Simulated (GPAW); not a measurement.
# Cl K edges of 7 compounds: what sets the onset?

Does the rising Cl K edge follow the band gap or the bond length? All spectra come from one set-up (GPAW, LDA, full core hole (charged cell), supercells with 6.1 to 7.7 Å between holes, Gaussian full width 0.9 eV up to 4 eV, rising linearly to 3.5 eV at 25 eV).

The database entry behind the starting cell is an old determination (1928), so it need not match the best structure at ambient conditions.

### Step 1. The compounds, by rising edge

| crystal | nearest neighbours | gap on the mesh (eV) | own zero (eV) | rising edge (eV) | area from −2 to 6 eV about the zero | first maximum above the zero (eV) |
| --- | --- | --- | --- | --- | --- | --- |
| Cd2P3Cl (C2/c) | 2 Cd at 2.72 Å | 1.17 | 2807.1 | 2807.9 | 5.6 | 1.9 |
| CsGeCl3 (R3m) | 1 Ge at 2.37 Å | 2.69 | 2807.9 | 2808.3 | 6.5 | 0.9 |
| AgCl (P2_1/m) | 3 Ag at 2.77 Å, 2 Ag at 2.86 Å and 1 Ag at 2.90 Å | 0.55 | 2806.5 | 2808.4 | 5.5 | 2.7 |
| CsCdCl3 (Pm-3m) | 2 Cd at 2.60 Å | 1.66 | 2806.1 | 2808.9 | 3.7 | 3.2 |
| K3ClO (Pm) | 6 K at 3.48 to 3.54 Å and 6 K at 3.73 to 3.79 Å | 0.85 | 2808.0 | 2809.9 | 6.7 | 2.9 |
| CaCl2 (Fm-3m) | 4 Ca at 2.91 Å | 4.65 | 2809.6 | 2810.4 | 6.8 | 1.8 |
| LiCl (Fm-3m) | 6 Li at 2.56 Å | 5.99 | 2809.8 | 2811.4 | 10.3 | 2.5 |

The rising edge is where the scaled intensity first reaches 0.6 (total-energy differences plus the lowest empty eigenvalue of the charged cell, less 17.8 eV, the free-atom term for the hole's spin). Curves have a mean of 1 over their first 20 eV. LDA lowers all energies by about 10 eV against PBE.

The spectra, energy from 2806.1 eV:

| E (eV) | Cd2P3Cl | CsGeCl3 | AgCl | CsCdCl3 | K3ClO | CaCl2 | LiCl |
| --- | --- | --- | --- | --- | --- | --- | --- |
| -2.0 | 0.00 | 0.00 | 0.00 | 0.00 | 0.00 | 0.00 | 0.00 |
| -0.5 | 0.00 | 0.00 | 0.00 | 0.00 | 0.00 | 0.00 | 0.00 |
| 1.0 | 0.10 | 0.00 | 0.07 | 0.09 | 0.00 | 0.00 | 0.00 |
| 2.5 | 1.17 | 1.14 | 1.04 | 0.52 | 0.09 | 0.00 | 0.00 |
| 4.0 | 0.87 | 1.02 | 1.34 | 0.43 | 1.24 | 0.44 | 0.06 |
| 5.5 | 1.21 | 1.33 | 1.08 | 1.73 | 1.56 | 2.43 | 0.87 |
| 7.0 | 0.87 | 0.97 | 2.00 | 1.87 | 1.39 | 1.51 | 1.38 |
| 8.5 | 0.77 | 0.99 | 1.16 | 1.56 | 0.45 | 0.75 | 3.96 |
| 10.0 | 0.90 | 0.45 | 0.55 | 1.03 | 0.34 | 0.89 | 0.68 |
| 11.5 | 1.05 | 0.61 | 0.50 | 0.43 | 0.46 | 1.25 | 0.34 |
| 13.0 | 1.20 | 1.00 | 0.48 | 0.59 | 0.73 | 0.77 | 0.43 |
| 14.5 | 1.13 | 0.98 | 0.74 | 0.87 | 0.88 | 0.63 | 0.42 |
| 16.0 | 1.04 | 1.37 | 1.23 | 1.02 | 1.53 | 0.62 | 0.50 |
| 17.5 | 0.98 | 1.33 | 1.44 | 1.35 | 1.64 | 0.82 | 0.76 |
| 19.0 | 1.09 | 0.93 | 1.22 | 1.45 | 1.41 | 0.94 | 1.05 |
| 20.5 | 1.21 | 0.98 | 1.17 | 1.22 | 1.10 | 1.17 | 1.16 |
| 22.0 | 1.17 | 1.20 | 1.20 | 1.11 | 0.74 | 1.26 | 0.89 |
| 23.5 | 1.09 | 1.11 | 1.18 | 1.21 | 0.62 | 1.05 | 0.81 |
| 25.0 | 1.12 | 0.97 | 1.31 | 1.21 | 0.62 | 0.95 | 0.92 |
| 26.5 | 1.27 | 1.04 | 1.54 | 1.15 | 0.77 | 0.97 | 1.06 |
| 28.0 | 1.37 | 1.12 | 1.51 | 1.18 | 0.95 | 0.85 | 1.00 |
| 29.5 | 1.34 | 1.18 | 1.26 | 1.39 | 1.27 | 0.73 | 0.91 |
| 31.0 | 1.25 | 1.13 | 1.07 | 1.60 | 1.55 | 0.76 | 1.03 |

### Step 2. Reading

The rising edge spans 3.6 eV, from Cd2P3Cl (C2/c) to LiCl (Fm-3m). Its correlation with the gap is moderate (r = +0.79, slope +0.49 eV per eV), and that with the nearest distance weak (r = +0.24). The zeros themselves follow the gap with a slope of +0.61 (r = +0.87). The curves also reach 0.6 at different heights above their zeros (0.4 to 2.8 eV), depending on how much absorber p character the lowest empty bands hold. Predicting each rising edge from a line through the other rows misses by 0.7 eV on average, against 1.3 eV for the others' mean, so the gap is a useful guide here. Farthest from the straight line in the gap is K3ClO (Pm) (+1.4 eV). With 7 compounds this is a sample, not a law.

 Lifetime broadening is put in by hand, and intensities beyond about 20 eV depend on it. Meshes are coarse enough for small ripples in Cd2P3Cl (C2/c), CsGeCl3 (R3m), AgCl (P2_1/m), CsCdCl3 (Pm-3m), K3ClO (Pm), CaCl2 (Fm-3m) and LiCl (Fm-3m). Some cells keep the holes under 6.5 Å apart, so shapes are probably not fully converged. The structures are entries of the Crystallography Open Database and the Materials Project (computed), used as given.

Wall times in the study that this comes from, which may hold more runs than are used here (GPAW, LDA), on shared hosts:

| run | formula | atoms | k-mesh | cutoff | spectrum's k-mesh | empty bands | core hole | hardware | runs | wall time |
| --- | --- | --- | --- | --- | --- | --- | --- | --- | --- | --- |
| SCF | CsCdCl3; Cd2P3Cl | 5 to 12 | 3×3×2 to 5×5×5 | 430 eV | – | – | – | 4 MPI ranks of Intel Xeon Platinum 8375C at 2.90GHz (Ice Lake) | 4 | 8.2 to 27 s each |
| core-level spectrum | CsCdCl3; Cd2P3Cl | 10 to 12 | 3×3×2 to 3×3×3 | 430 eV | 3×3×3 to 4×4×4 | 164 to 170 | FCH | 4 MPI ranks of Intel Xeon Platinum 8375C at 2.90GHz (Ice Lake) | 2 | 77 s to 1.8 min each |
| SCF | AgCl; LiCl | 2 to 16 | 2×2×2 to 8×8×8 | 430 eV to 500 eV | – | – | – | 4 MPI ranks of Arm Neoverse V2 | 5 | 2.5 to 57 s each |
| core-level spectrum | AgCl; LiCl | 16 | 2×2×2 to 3×3×3 | 430 eV to 500 eV | 3×3×3 to 4×4×4 | 163 to 211 | FCH | 4 MPI ranks of Arm Neoverse V2 | 2 | 55 s to 6.1 min each |
| SCF | CaCl2; K3ClO | 3 to 12 | 3×2×2 to 7×7×7 | 430 eV to 500 eV | – | – | – | 4 MPI ranks of Intel Xeon Platinum 8488C (Sapphire Rapids) | 4 | 5.3 to 20 s each |
| core-level spectrum | CaCl2; K3ClO | 10 to 12 | 3×2×2 to 3×3×3 | 430 eV to 500 eV | 3×3×3 to 4×4×4 | 164 to 182 | FCH | 4 MPI ranks of Intel Xeon Platinum 8488C (Sapphire Rapids) | 2 | 91 s to 1.7 min each |
| SCF | CsGeCl3 | 5 to 10 | 2×2×2 to 5×5×5 | 430 eV | – | – | – | 4 MPI ranks of Arm Neoverse V1 | 3 | 8.1 to 25 s each |
| core-level spectrum | CsGeCl3 | 10 | 2×2×2 | 430 eV | 3×3×3 | 196 | FCH | 4 MPI ranks of Arm Neoverse V1 | 1 | 4.4 min |

[Hosts, paths, dates, database ids (printed as entryN), source tags and the programs' standing remarks are cut or masked in the printed files.]
